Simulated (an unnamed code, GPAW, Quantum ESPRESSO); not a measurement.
# Angle-resolved view of monolayer VO2F, part 8 of 10

Aim: the bands that angle-resolved photoemission would see on monolayer VO2F, and the vacuum level.

unnamed code, Quantum ESPRESSO 7.5 and GPAW 26.7.0; DFT, PBEsol+U, plane-wave PAW, default files, scalar-relativistic (the session's first sound run).

So far, gap on the k-mesh (eV): step 3 (relaxation, PBEsol+U) 2.64; step 4 (bands by layer, PBEsol+U) 2.64; step 5 (with LDA, LDA+U) 2.58; step 6 (Quantum ESPRESSO: self-consistent run) 2.63.

### 10. The same cell in GPAW

This step: DFT, PBEsol+U, PAW datasets of GPAW, plane waves, scalar-relativistic (GPAW 26.7.0).

GPAW, with its own PAW datasets and plane waves, is a further check on the main run's cell.

Contents of run.py:

```python
import json
import numpy as np
from ase import Atoms
from ase.parallel import paropen
from gpaw import GPAW, PW, FermiDirac, Mixer, MixerDif, setup_paths

setup_paths.insert(0, '.')
atoms = Atoms(['F', 'O', 'V', 'O'],
              cell=[[3.128476, -0.0, -0.0], [-0.0, 4.132, 0.0], [-0.0, 0.0, 17.45319]],
              scaled_positions=[[0.5, 0.634205, 0.568842], [0.5, 0.155785, 0.472569], [0.5, 0.540686, 0.472815], [-0.0, 0.642543, 0.429965]],
              pbc=(True, True, False),
              magmoms=[0.0, 0.0, 2.0, 0.0])
params = dict(mode=PW(500),
              xc='PBEsol',
              kpts={'size': (8, 6, 1), 'gamma': True},
              occupations=FermiDirac(0.02),
              nbands=-8,
              maxiter=200,
              txt='gs.txt',
              mixer=MixerDif(0.05, 8, 80),
              poissonsolver={'dipolelayer': 'xy'},
              setups={'V': ':d,3.25'})
atoms.calc = calc = GPAW(**params)
atoms.get_potential_energy()
ef = calc.get_fermi_level()
nk, ns = len(calc.get_ibz_k_points()), calc.get_number_of_spins()
out = dict(free=atoms.get_potential_energy(force_consistent=True), ef=ef, nel=calc.get_number_of_electrons(), cell=atoms.cell[:], frac=atoms.get_scaled_positions(wrap=False),
           eig=[[calc.get_eigenvalues(k, s) for k in range(nk)] for s in range(ns)], forces=atoms.get_forces(apply_constraint=False), moments=atoms.get_magnetic_moments())
out['v'] = calc.get_electrostatic_potential().mean(axis=(0, 1))
out['site_potential'] = calc.get_atomic_electrostatic_potentials()
dos = calc.dos(shift_fermi_level=False)
e = ef + np.arange(-30, 12, 0.05)
out['e'], out['dos'] = e - ef, dos.raw_dos(e, width=0.12)
kpts = [[0.5, 0.0, 0.0], [0.464286, 0.0, 0.0], [0.428571, 0.0, 0.0], [0.392857, 0.0, 0.0], ..., [0.5, 0.05, 0.0]]  # list cut here
bands = calc.fixed_density(kpts=kpts, symmetry='off', txt='bands.txt', convergence={'bands': -2})
out['band_e'] = [[bands.get_eigenvalues(k, s) for k in range(len(kpts))] for s in range(ns)]
bands.write('bands.gpw', mode='all')
with paropen('out.json', 'w') as f:
    json.dump(out, f, default=lambda a: a.tolist())
```

The run is started by

```console
> gpaw-setup -f PBEsol F > setup.log
> gpaw-setup -f PBEsol O > setup.log
> gpaw-setup -f PBEsol V > setup.log
> OMP_NUM_THREADS=1 mpirun -n 4 gpaw python run.py > run.log
```

Numbers of over 12 decimals in the logs are rounded to 6 here.

Output:

```text
__  _  _
 | _ |_)|_||  |
 |__||  | ||/\| - 26.7.0

units:  Angstrom and eV
cores:  4
OpenMP: True

Versions:

Paths:

Git-hashes:

OMP_NUM_THREADS: 1

Environment variables:
  GPAW_CPUPY:          False
  GPAW_DEBUG:          False
  GPAW_MPI_BACKEND:    cgpaw
  GPAW_MPI_OPTIONS:    None
  GPAW_NO_C_EXTENSION: False
  GPAW_NO_GPU_MPI:     False
  GPAW_TRACE:          False
  GPAW_USE_GPUS:       False

Input parameters:
  mode=PW(ecut=500.0),
  kpts=MonkhorstPack(size=(8, 6, 1), gamma=True),
  maxiter=200,
  mixer=Pulay(name='pulay', nmaxold=8, beta=0.05, weight=80, sigma=0.015, g_ss=None),
  nbands=-8,
  occupations=Occupations(name='fermi-dirac', width=0.02, fixmagmom=False),
  poissonsolver=PoissonSolver(dipolelayer='xy'),
  setups={'V': ':d,3.25'},
  xc=XC(name='PBEsol')

Diagonalizing LCAO Hamiltonian
Converting LCAO to pw mode
    .-------.
   /|       |
  / |       |
 *  |       |
 |  |       |
 |  |       |
 |  |       |
 |  |       |
 |  |       |
 |  |       |
 |  |  F    |
 |  |       |
 |  |  V    |
 | O|       |
 |  |O      |
 |  |       |
 |  |       |
 |  |       |
 |  |       |
 |  |       |
 |  |       |
 |  .-------.
 | /       /
 |/       /
 *-------*

Atoms  # Å, Bohr magnetons
|   | symbol |        x |        y |        z |    initial magnetic moments |
|---|--------|----------|----------|----------|-----------------------------|
| 0 |      F | 1.564238 | 2.620535 | 9.928108 | ( 0.0000,  0.0000,  0.0000) |
| 1 |      O | 1.564238 | 0.643704 | 8.247837 | ( 0.0000,  0.0000,  0.0000) |
| 2 |      V | 1.564238 | 2.234115 | 8.252130 | ( 0.0000,  0.0000,  2.0000) |
| 3 |      O | 0.000000 | 2.654988 | 7.504261 | ( 0.0000,  0.0000,  0.0000) |

Unit cell  # Å
| periodic |         x |         y |         z |   lengths |    angles |
|----------|-----------|-----------|-----------|-----------|-----------|
|      yes |  3.128476 | -0.000000 | -0.000000 |  3.128476 | 90.000000 |
|      yes | -0.000000 |  4.132000 |  0.000000 |  4.132000 | 90.000000 |
|       no | -0.000000 |  0.000000 | 17.453190 | 17.453190 | 90.000000 |

Number of symmetries: 2
Symmetry operations  # r_c * U_cc + t_c -> r_c
|   | kind |            matrix            |
|---|------|------------------------------|
| 0 |  E   |  1, 0, 0,  0, 1, 0,  0, 0, 1 |
| 1 |  σ   | -1, 0, 0,  0, 1, 0,  0, 0, 1 |

BZ-sampling:
  Number of BZ points: 48
  Number of IBZ points: 20

  Monkhorst-Pack size: [8, 6, 1]
  Monkhorst-Pack shift: [0.0625, 0.083333, 0.0]

K-points  # in reciprocal-cell coordinates
|     |                                coordinates |     weight |
|-----|--------------------------------------------|------------|
|   0 | (  0.00000000,   0.00000000,   0.00000000) | 0.02083333 |
|   1 | (  0.00000000,   0.16666667,   0.00000000) | 0.04166667 |
|   2 | (  0.00000000,   0.33333333,   0.00000000) | 0.04166667 |
|   3 | (  0.00000000,   0.50000000,   0.00000000) | 0.02083333 |
|   4 | (  0.12500000,   0.00000000,   0.00000000) | 0.04166667 |
|   5 | (  0.12500000,   0.16666667,   0.00000000) | 0.08333333 |
|   6 | (  0.12500000,   0.33333333,   0.00000000) | 0.08333333 |
|   7 | (  0.12500000,   0.50000000,   0.00000000) | 0.04166667 |
|   8 | (  0.25000000,   0.00000000,   0.00000000) | 0.04166667 |
|   9 | (  0.25000000,   0.16666667,   0.00000000) | 0.08333333 |
| ... |                                            |            |
|  19 | (  0.50000000,   0.50000000,   0.00000000) | 0.02083333 |

Plane wave coefficients: 5771
Cutoff: 500.0 eV

Spin-components: 2 (collinear spins)
Bands:           25
Projectors:      21
Spin-degeneracy: 1
Datatype:        complex128

  Storage: CPU
  Wave functions: 92_336_000 bytes (23_084_000 per core)
  Projectors: 53_554_880 bytes (13_388_720 per core)

Parallelization:
  kpt:    4
  domain: 1
  band:   1

Density:
  Valence electrons: 32.0
  Components: 2
  Grid points: [18 24 96]
  Charge: 0.0  # |e|

Potential:
  Grid points: [18 24 96]

species:
  F:
    name:    Fluorine
    Z:       9.0
    valence: 7
    core:    2
    charge:  0.0  # [|e|]
    compensation charges:
      type: gauss
      rc: 0.20  # [Å]
      lmax: 2
    cutoffs:
      filter: 1.14  # [Å]
      core: 0.74  # [Å]
    projectors
    | kind |    occ | energy [eV] | rcut [Å] |
    |------|--------|-------------|----------|
    |   2s |  2.000 |     -29.719 |    0.635 |
    |   2p |  5.000 |     -11.050 |    0.635 |
    |    s |        |      -2.507 |    0.635 |
    |    p |        |      16.162 |    0.635 |
    |    d |        |       0.000 |    0.635 |

    Using partial waves for F as LCAO basis

  O:
    name:    Oxygen
    Z:       8.0
    valence: 6
    core:    2
    charge:  0.0  # [|e|]
    compensation charges:
      type: gauss
      rc: 0.21  # [Å]
      lmax: 2
    cutoffs:
      filter: 1.17  # [Å]
      core: 0.83  # [Å]
    projectors
    | kind |    occ | energy [eV] | rcut [Å] |
    |------|--------|-------------|----------|
    |   2s |  2.000 |     -23.808 |    0.688 |
    |   2p |  4.000 |      -8.972 |    0.598 |
    |    s |        |       3.404 |    0.688 |
    |    p |        |      18.239 |    0.598 |
    |    d |        |       0.000 |    0.619 |

    Using partial waves for O as LCAO basis

  V:
    name:    Vanadium
    Z:       23.0
    valence: 13
    core:    10
    charge:  0.0  # [|e|]
    Hubbard: {U: 3.25,  # eV
              l: 2,
              scale: True}
    compensation charges:
      type: gauss
      rc: 0.37  # [Å]
      lmax: 2
    cutoffs:
      filter: 2.14  # [Å]
      core: 0.96  # [Å]
    projectors
    | kind |    occ | energy [eV] | rcut [Å] |
    |------|--------|-------------|----------|
    |   3s |  2.000 |     -70.022 |    1.254 |
    |   4s |  2.000 |      -4.715 |    1.254 |
    |   3p |  6.000 |     -43.949 |    1.281 |
    |   4p |  0.000 |      -1.426 |    1.281 |
    |   3d |  3.000 |      -5.183 |    1.169 |
    |    d |        |      22.028 |    1.169 |

    Using partial waves for V as LCAO basis

Reference energy: -32566.685559  # eV

eigensolver:
  PPCG
  Converge bands: occupied
  niter=2

density mixing:
  Pulay-Mixer
  Linear mixing parameters: 0.05
  Old densities: 8
  Fourier metric: weight=80, sigma=0.015

occupation numbers:
  Fermi-Dirac:
    width: 0.0200  # eV

<gpaw.new.pw.poisson.DipoleLayerPWPoissonSolver object at 0x5d5cf28489b0>
xc functional:
  name: PBEsol with 2 nearest neighbor stencil

convergence criteria:
- Maximum [total energy] change in last 3 cyles: 0.0005 eV / valence electron
- Maximum integral of absolute [dens]ity change: 0.0001 electrons / valence electron
- Maximum integral of absolute [eigenst]ate change: 4e-08 eV^2 / valence electron
maximum number of iterations: 200

SCF iterations
|iter     |      energy | eigst |  dens |  magmom |
|---------|-------------|-------|-------|---------|
|iter:   1|  -31.010660 | +0.20 |       |  +2.0006|
|iter:   2|  -28.968021 | -1.01 | -0.67 |  +1.9005|
|iter:   3|  -26.782959 | -0.41 | -0.73 |  +1.4555|
|iter:   4|  -26.752796 | -2.23 | -0.96 |  +1.4575|
|iter:   5|  -26.573531 | -1.30 | -0.96 |  +1.2041|
|iter:   6|  -26.613308 | -1.88 | -1.06 |  +0.8882|
|iter:   7|  -26.669048 | -1.63 | -1.18 |  +0.2229|
|iter:   8|  -26.682634 | -3.12 | -1.63 |  +0.2289|
|iter:   9|  -26.695355 | -3.19 | -1.57 |  +0.1785|
|iter:  10|  -26.709103 | -2.89 | -1.63 |  +0.0507|
|iter:  11|  -26.730517 | -3.26 | -1.87 |  +0.0223|
|iter:  12|  -26.728871 | -3.51 | -1.84 |  +0.0254|
|iter:  13|  -26.751413 | -3.24 | -2.00 |  -0.0175|
|iter:  14|  -26.751062 | -4.72 | -2.09 |  -0.0130|
|iter:  15|  -26.758366c| -3.62 | -2.13 |  -0.0096|
|iter:  16|  -26.760538c| -4.04 | -2.40 |  -0.0126|
|iter:  17|  -26.761131c| -4.57 | -2.65 |  +0.0011|
|iter:  18|  -26.761538c| -5.02 | -2.77 |  +0.0017|
|iter:  19|  -26.761943c| -4.28 | -2.89 |  +0.0070|
|iter:  20|  -26.761910c| -5.43 | -3.11 |  +0.0064|
|iter:  21|  -26.761985c| -5.10 | -3.14 |  +0.0029|
|iter:  22|  -26.761985c| -6.47 | -3.33 |  +0.0022|
|iter:  23|  -26.762001c| -6.32 | -3.41 |  -0.0002|
|iter:  24|  -26.762002c| -7.46c| -3.70 |  -0.0001|
|iter:  25|  -26.762007c| -6.64 | -3.74 |  +0.0005|
|iter:  26|  -26.762009c| -7.12 | -3.84 |  +0.0008|
|iter:  27|  -26.762011c| -7.46c| -3.91 |  +0.0004|
|iter:  28|  -26.762011c| -7.60c| -4.04c|  +0.0002|

Converged in 28 steps
Energy contributions relative to reference atoms: (reference = -32566.685559)

Energy contributions:
  Kinetic:          14.723604
  Coulomb:         -21.785501
  Zero:              0.318620
  External:          0.000000
  Xc:              -20.018734
  Entropy:          -0.000000
  Spinorbit:         0.000000
  ----------------------------
  Free energy:     -26.762011
  Extrapolated:    -26.762011

dipole moment: (-8.804484, -1.104804, -0.090317)  # |e|*Ang

Total magnetic moment: (0.000000, 0.000000, 0.000221)

Local magnetic moments
|        x |        y |         z |
|----------|----------|-----------|
| 0.000000 | 0.000000 |  0.000323 |  # F    0
| 0.000000 | 0.000000 | -0.001138 |  # O    1
| 0.000000 | 0.000000 |  0.000929 |  # V    2
| 0.000000 | 0.000000 |  0.000383 |  # O    3

Fermi level: -5.423
Eigenvalues  # (at kpt = [0.000, 0.000, 0.000])
| band index |      eig [eV] | occ [0-1] |      eig [eV] | occ [0-1] |
|------------|---------------|-----------|---------------|-----------|
|          0 |       -70.544 |     1.000 |       -70.544 |     1.000 |
|        ... |               |           |               |           |
|          8 |       -10.005 |     1.000 |       -10.005 |     1.000 |
|          9 |        -9.424 |     1.000 |        -9.423 |     1.000 |
|         10 |        -9.201 |     1.000 |        -9.201 |     1.000 |
|         11 |        -8.538 |     1.000 |        -8.538 |     1.000 |
|         12 |        -8.530 |     1.000 |        -8.529 |     1.000 |
|         13 |        -7.855 |     1.000 |        -7.856 |     1.000 |
|         14 |        -7.349 |     1.000 |        -7.351 |     1.000 |
|         15 |        -7.163 |     1.000 |        -7.164 |     1.000 |
|         16 |        -3.031 |     0.000 |        -3.029 |     0.000 |
|         17 |        -2.549 |     0.000 |        -2.547 |     0.000 |
|         18 |        -1.067 |     0.000 |        -1.067 |     0.000 |
|         19 |        -0.722 |     0.000 |        -0.723 |     0.000 |
|         20 |        -0.274 |     0.000 |        -0.273 |     0.000 |
|         21 |         0.640 |     0.000 |         0.640 |     0.000 |
|         22 |         1.616 |     0.000 |         1.616 |     0.000 |
|         23 |         2.111 |     0.000 |         2.111 |     0.000 |
|         24 |         3.338 |     0.000 |         3.338 |     0.000 |

Gap: 2.671 eV
Transition (v -> c):
  (s=0, k=11, n=15, [0.25, 0.50, 0.00]) -> (s=0, k=16, n=16, [0.50, 0.00, 0.00])
Direct/indirect transitions are different
Direct gap: 3.073 eV
Transition at: (s=0->1, k=19, n=15, [0.50, 0.50, 0.00])
vacuum-level: 2.049  # V
Workfunctions: 8.109, 6.837 eV (top, bottom)

Forces  # eV/Ang
|       x |        y |        z |
|---------|----------|----------|
| 0.00000 |  0.08138 |  0.34179 |  # F    0
| 0.00000 | -0.08667 | -0.02419 |  # O    1
| 0.00000 | -0.13826 | -0.11511 |  # V    2
| 0.00000 |  0.14894 | -0.24211 |  # O    3

  Init:     1.485  # ╸
  Forces:   0.212  #

Max RSS: 376.902  # MiB
```

This step gave:

- free energy: -26.76 eV
- Fermi energy: -5.423 eV
- site moments: 0, -0.001, 0.001, 0 μB
- absolute magnetization: 0 μB
- gap on the k-mesh: 2.671 eV
- ionisation potential, upper face: 8.854 eV
- upper vacuum level less the lowest empty level (Kohn–Sham affinity): 6.183 eV
- ionisation potential, lower face: 7.583 eV

A(k,E), total, spin up over k along the path and E. Zero: valence-band maximum.

Ten even steps from '0' (0.04 eV⁻¹) to '9' (3.71 eV⁻¹), each cell a mean:
```
665564211111111111354444444456
543421111111233333234433333445
124554444444444444555421111111
454332333322100000012456655544
321000000000000000000011112233
000000000000000000000000000000
000000000000000000000000000000
000000000000000000000000000000
000000000000000001111111100000
000000000001223333222233332100
332233333444332221122233334443
999755566565555543333444456789
345765544432222234443211112443
223467777765555555443222233222
676677776664444444433444444666
665433345567655555677788999777
566666665567898888888999987666
111111111111123333322211111111
000000000000000000000000000000
000000000000000000000000000000
000000000000000000000000000000
000000000000000000000000000000
```
Columns: k along the path (Å⁻¹) from 0 to 3.53; rows upwards: E (eV) from -6.95 to 4.85.

Peaks of A(k,E) at the labelled points: for each region the eleven nearest the zero at most, each over 6 % of that point's highest, and the highest may be left out; weight and spread sum the levels within three half widths or 0.3 eV, so near peaks share levels. Peaks of the spectral function, the first 40 of 100 rows:

```csv
point,weight on,E (eV),A (1/eV),weight near the peak,rms spread of levels (eV)
X,total,-3.69,7.901,6,0.135
X,total,-2.91,6.975,4,0.029
X,total,-1.41,9.274,8,0.196
X,total,2.89,4.705,4,0.131
X,total,4.43,5.379,6,0.235
X,top,-3.91,0.422,0.396,0.146
X,top,-3.71,0.44,0.396,0.146
X,top,-2.91,0.138,0.066,0.013
X,top,-1.37,0.092,0.055,0.045
X,top,2.91,0.06,0.046,0.128
X,top,4.15,0.118,0.108,0.265
X,top,4.69,0.072,0.108,0.265
X,middle,-3.69,1.497,1.069,0.135
X,middle,-2.93,2.336,1.376,0.026
X,middle,-1.45,3.6,2.867,0.165
X,middle,2.91,2.137,1.739,0.13
X,middle,4.45,2.287,2.562,0.233
X,middle,4.67,2.255,2.562,0.233
X,bottom,-3.69,0.197,0.163,0.145
X,bottom,-2.95,0.108,0.051,0.023
X,bottom,-1.41,0.589,0.572,0.207
X,bottom,-1.03,0.491,0.572,0.207
X,bottom,2.69,0.339,0.231,0.097
X,bottom,4.19,0.293,0.307,0.215
X,bottom,4.39,0.297,0.307,0.215
Γ,total,-3.91,5.96,4,0.086
Γ,total,-3.13,5.792,4,0.111
Γ,total,-2.37,7.294,4,0.004
Γ,total,-1.67,4.552,4,0.253
Γ,total,-1.11,5.832,6,0.292
Γ,total,3.15,3.771,4,0.241
Γ,total,3.61,3.808,4,0.241
Γ,top,-4.01,0.495,0.307,0.025
Γ,top,-3.21,0.161,0.104,0.111
Γ,top,-2.37,0.132,0.068,0.001
Γ,top,-1.69,0.084,0.043,0.096
Γ,top,-1.03,0.03,0.012,0.063
Γ,top,3.63,0.06,0.046,0.215
Γ,middle,-3.95,0.992,0.617,0.082
Γ,middle,-3.19,1.331,0.913,0.111
```

From the valence-band maximum. Table of planar mean, electrostatic potential by z:

```csv
z (Å),"planar mean, electrostatic potential (eV)"
0.0,8.22
0.5,7.58
1.0,7.58
1.5,7.58
2.0,7.58
2.5,7.58
3.0,7.58
3.5,7.58
4.0,7.58
4.5,7.58
5.0,7.58
5.5,7.57
6.0,7.50
6.5,7.11
7.0,4.58
7.5,-4.97
8.0,-10.3
8.5,-9.17
9.0,2.14
9.5,4.42
10.0,0.641
10.5,7.51
11.0,8.70
11.5,8.83
12.0,8.85
12.5,8.85
13.0,8.85
13.5,8.85
14.0,8.85
14.5,8.85
15.0,8.85
15.5,8.85
16.0,8.85
16.5,8.85
17.0,8.85
```

The DOS has structure finer than the step of the table below, so its rows give means over 1 eV, whole bins alone (the curve runs from -22.7 to 7.9 eV). Peaks (eV: height): -21.3: 8.29, -15.8: 7.34, -4.0: 11.7, -3.1: 6.03, -2.7: 4.88, -1.2: 6.08, 3.5: 5.50.

The DOS by E, zero at the valence-band maximum; means over each step:

```csv
E (eV),DOS (states/eV/cell)
-22,0.0906
-21,1.91
-20,0
-19,0
-18,0
-17,0.986
-16,2.99
-15,0.0253
-14,0
-13,0
-12,0
-11,0
-10,0
-9,0
-8,0
-7,0
-6,0
-5,0.00575
-4,5.76
-3,4.56
-2,3.15
-1,3.54
0,0.981
1,0
2,0.00135
3,2.34
4,2.71
5,3.26
6,1.47
7,0.568
```

Levels are drawn here with a half width of 0.2 eV, so heights of A(k,E) don't compare between steps with other widths.

[end of part 8 of 10]

[Logs are printed without paths, hosts, clocks, repeated set-up lines and the standing remarks that a program may print on its own settings, such as how far it seeks lower states.]

[Hosts, paths, dates, database ids (printed as entryN), source tags and the programs' standing remarks are cut or masked in the printed files.]

[Maps of the electrostatic potential energy from the unnamed code leave out the sawtooth potential of an applied field or a dipole correction, so their vacuum need not be flat; work functions include it.]
